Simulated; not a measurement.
# V3Se4: which magnetic order is lowest, part 3 of 3

Does V3Se4 prefer parallel or opposed moments?

Plane-wave spin-polarised DFT; first run at PBEsol with U = 1.92 eV on V d; each input names its own settings.

So far, largest site moment (μB): step 2 (start 1: ferro +++) 2.18; step 3 (start 2: ferri ++−) 2.00; step 4 (start 3: antiferro q=(1/2,1/2,0) +−+−−+) 2.19.

## (7) Run 6 (ferro +++)

Level of this step: PBEsol with U = 1.92 eV on V d; plane-wave spin-polarised DFT, collinear, default PAW files, self-consistent single point.

A self-consistent run from these starting moments shows which magnetic state they lead to.

An open shell under U can end in several orbital states, so this order is run again from the occupation matrices of the lowest run so far.

input.yaml reads:

```yaml
crystal:
  lattice:
    - [6.6235, -1.7315, 0.0]
    - [6.6235, 1.7315, 0.0]
    - [-2.7381307156, 0.0, 5.5670689042]
  atoms:
    - { symbol: V, position: [0.0, 0.0, 0.0], spin: 2.0 }
    - { symbol: V, position: [0.2558, 0.2558, 0.307], spin: 2.0 }
    - { symbol: V, position: [0.7442, 0.7442, 0.693], spin: 2.0 }
    - { symbol: Se, position: [0.6386, 0.6386, 0.9751] }
    - { symbol: Se, position: [0.3614, 0.3614, 0.0249] }
    - { symbol: Se, position: [0.109, 0.109, 0.4503] }
    - { symbol: Se, position: [0.891, 0.891, 0.5497] }
magnetization:
  spin_polarized: true
kpoints:
  mp_grid: { grid: [10, 10, 6] }
hamiltonian:
  xc: pbesol
  hubbard:
    occupation_matrices:
      a0_more:
        matrix:
          - [0.3586, 0.0591, 0.0, -0.0095, 0.0]
          - [0.0591, 0.7729, 0.0, 0.1524, 0.0]
          - [0.0, 0.0, 0.9377, 0.0, -0.0787]
          - [-0.0095, 0.1524, 0.0, 0.6876, 0.0]
          - [0.0, 0.0, -0.0787, 0.0, 0.3661]
      a0_less:
        matrix:
          - [0.2249, -0.0234, 0.0, -0.0057, 0.0]
          - [-0.0234, 0.1038, 0.0, -0.0365, 0.0]
          - [0.0, 0.0, 0.0492, 0.0, 0.0147]
          - [-0.0057, -0.0365, 0.0, 0.0885, 0.0]
          - [0.0, 0.0, 0.0147, 0.0, 0.2308]
      a1_more:
        matrix:
          - [0.8667, 0.0585, 0.0, 0.0003, 0.0]
          - [0.0585, 0.4238, 0.0, -0.0294, 0.0]
          - [0.0, 0.0, 0.5015, 0.0, 0.2016]
          - [0.0003, -0.0294, 0.0, 0.3367, 0.0]
          - [0.0, 0.0, 0.2016, 0.0, 0.8076]
      a1_less:
        matrix:
          - [0.0973, 0.0025, 0.0, -0.0487, 0.0]
          - [0.0025, 0.2015, 0.0, 0.0139, 0.0]
          - [0.0, 0.0, 0.2224, 0.0, -0.0631]
          - [-0.0487, 0.0139, 0.0, 0.2089, 0.0]
          - [0.0, 0.0, -0.0631, 0.0, 0.1796]
      a2_more:
        matrix:
          - [0.7638, 0.1491, 0.0, -0.0765, 0.0]
          - [0.1491, 0.5308, 0.0, -0.1594, 0.0]
          - [0.0, 0.0, 0.4889, 0.0, 0.2296]
          - [-0.0765, -0.1594, 0.0, 0.4228, 0.0]
          - [0.0, 0.0, 0.2296, 0.0, 0.7739]
      a2_less:
        matrix:
          - [0.0844, -0.0141, 0.0, -0.0321, 0.0]
          - [-0.0141, 0.1964, 0.0, 0.0315, 0.0]
          - [0.0, 0.0, 0.2336, 0.0, -0.0709]
          - [-0.0321, 0.0315, 0.0, 0.1935, 0.0]
          - [0.0, 0.0, -0.0709, 0.0, 0.1658]
    sites:
      - { site: 0, l: d, u_eff: 1.92, starting_ns: [{ spin: up, occupation_matrix: a0_more }, { spin: down, occupation_matrix: a0_less }] }
      - { site: 1, l: d, u_eff: 1.92, starting_ns: [{ spin: up, occupation_matrix: a1_more }, { spin: down, occupation_matrix: a1_less }] }
      - { site: 2, l: d, u_eff: 1.92, starting_ns: [{ spin: up, occupation_matrix: a2_more }, { spin: down, occupation_matrix: a2_less }] }
    projectors: ortho-atomic
scf:
  occupations: { method: fermi_dirac, width: 0.1 }
  lower_state_search: "off"
checkpoint:
  write: ground.run
  compress: false
  write_wavefunctions: false
  write_every: 100000
```

Started as:

```bash
$ dft run input.yaml --threads 4 --pin off --max-ram 8192MiB --backend cpu --events-out ev --progress --plain --runs-dir out
```

Numbers of over 12 decimals in the logs are rounded to 6 here.

Log:

```text
[...]
Crystal: 7 atoms, lattice volume = 127.693 Å³
Basis set: ecut = 420 eV, 2499 PW (Γ)
Bands: 66, of which v1, the nominal top of the filled ones, is band 52 counted from 1 (51 counted from 0)
Symmetry: 2 space group operations
k-points: 172 of 600 (time reversal used)
[...]
Starting moments: Σ|m| = 6 μB on 3 of 7 sites
[...]
Free energy (F): -30352.961819 eV
[...]
Internal energy: -30352.886970 eV  (E = F + TS)
E sigma→0 (E₀):  -30352.924394 eV
Entropy (-TS):   -0.074849 eV (-10.693 meV/atom)
Fermi energy:    12.507666 eV
[...]
--- Specified on-site occupations, and those of the state reported ---
  electrons in the specified blocks: 11.5200 specified, 11.4740 found
[...]
Occupation matrices written to <dir>
[key lines of the parts left out:]
SCF converged after 20 iterations
Magnetization: 6.9950 μB (54.9975 up, 48.0025 down)
```

It took 2.1 min on 4 threads of Arm Neoverse V2, shared host; peak memory 2.3 GiB; 8.2 min of CPU time.

The program warns that the typed orbital occupations were not kept in this run.

The run ends ferromagnetic, with moments up to 2.18 μB.

It ends on the same state as the earlier run of this order.

## (8) Ranking

Lowest of the starts tried; no proof of the ground state. Ranking, by row:

```
                   typed order        final state  order kept  energy over the lowest (meV an atom)  energy (meV a magnetic atom)  largest moment (μB)  net moment (μB a cell)  atoms
                     ferri ++-      ferrimagnetic         yes                                     0                             0                1.998                   2.152      7
                     ferro +++      ferromagnetic         yes                                 2.731                         6.371                2.183                   6.995      7
antiferro q=(1/2,1/2,0) +-+--+  antiferromagnetic         yes                                 8.253                         19.26                 2.19                       0     14
```

## (9) What came out

| Item | Value |
| --- | --- |
| lowest of the finished runs | ferrimagnetic (typed ferri ++−) |
| largest site moment in that state | 2.00 μB |
| net moment a cell in that state | 2.15 μB |
| next state | ferromagnetic, 6.37 meV a magnetic atom higher |

**Reading.** Of the runs that finished, the ferrimagnetic state from the start «ferri ++−» lies lowest, with moments up to 2.00 μB, 6.4 meV a magnetic atom below the next, a ferromagnetic state. The ranking misses a lower state: the start «antiferro q=(0,1/2,0) +−+−−+» had converged 26 meV an atom below the lowest ranked state before its run was cut in a later stage. When it was cut no result file was written. Some runs did not keep the orbital occupations they were started from; how far that moves their energies was not tested. Not in the ranking, since the run did not finish: «antiferro q=(1/2,1/2,1/2) +−+−+−» and «antiferro q=(0,1/2,0) +−+−−+». When it was cut, «antiferro q=(1/2,1/2,1/2) +−+−+−» had a Harris–Foulkes energy 2.2 meV an atom below the lowest ranked state, so the ranking may miss the ground state. When it was cut, «antiferro q=(0,1/2,0) +−+−−+» had a Harris–Foulkes energy 26 meV an atom below the lowest ranked state, so the ranking may miss the ground state. These are free energies at a smearing of 0.1 eV.

What this leaves open: Only free energies at a smearing of 0.1 eV are compared; with states at the Fermi level the differences shift at zero width. Only the starts of this study were tried; further patterns, canted and longer-period orders are not in the ranking. This is not the lowest state: the start «antiferro q=(0,1/2,0) +−+−−+» had converged 26 meV an atom lower before its run was cut in a later stage, so the results are those of an excited state. The cell is a database entry; whether it is the phase that this substance takes at low temperature was not checked, so the results belong to this structure alone. The program's own search for lower states was off in the run that this rests on. This state has no gap, for one spin at least. Whether the real crystal is a metal was not checked: correlation or a distortion that this level or cell lacks can open a gap in such compounds, and a U can create order in a metal.

[Logs and program files are shortened in this print: banners, set-up blocks, solver, clock and traceback lines can be left out without a mark of their own.]

[Logs are printed without paths, hosts, clocks, repeated set-up lines and the standing remarks that a program may print on its own settings, such as how far it seeks lower states.]

[Hosts, paths, dates, database ids (printed as entryN), source tags and the programs' standing remarks are cut or masked in the printed files.]

[Where a cell is said to come from a database of computed structures, the database is the Materials Project.]
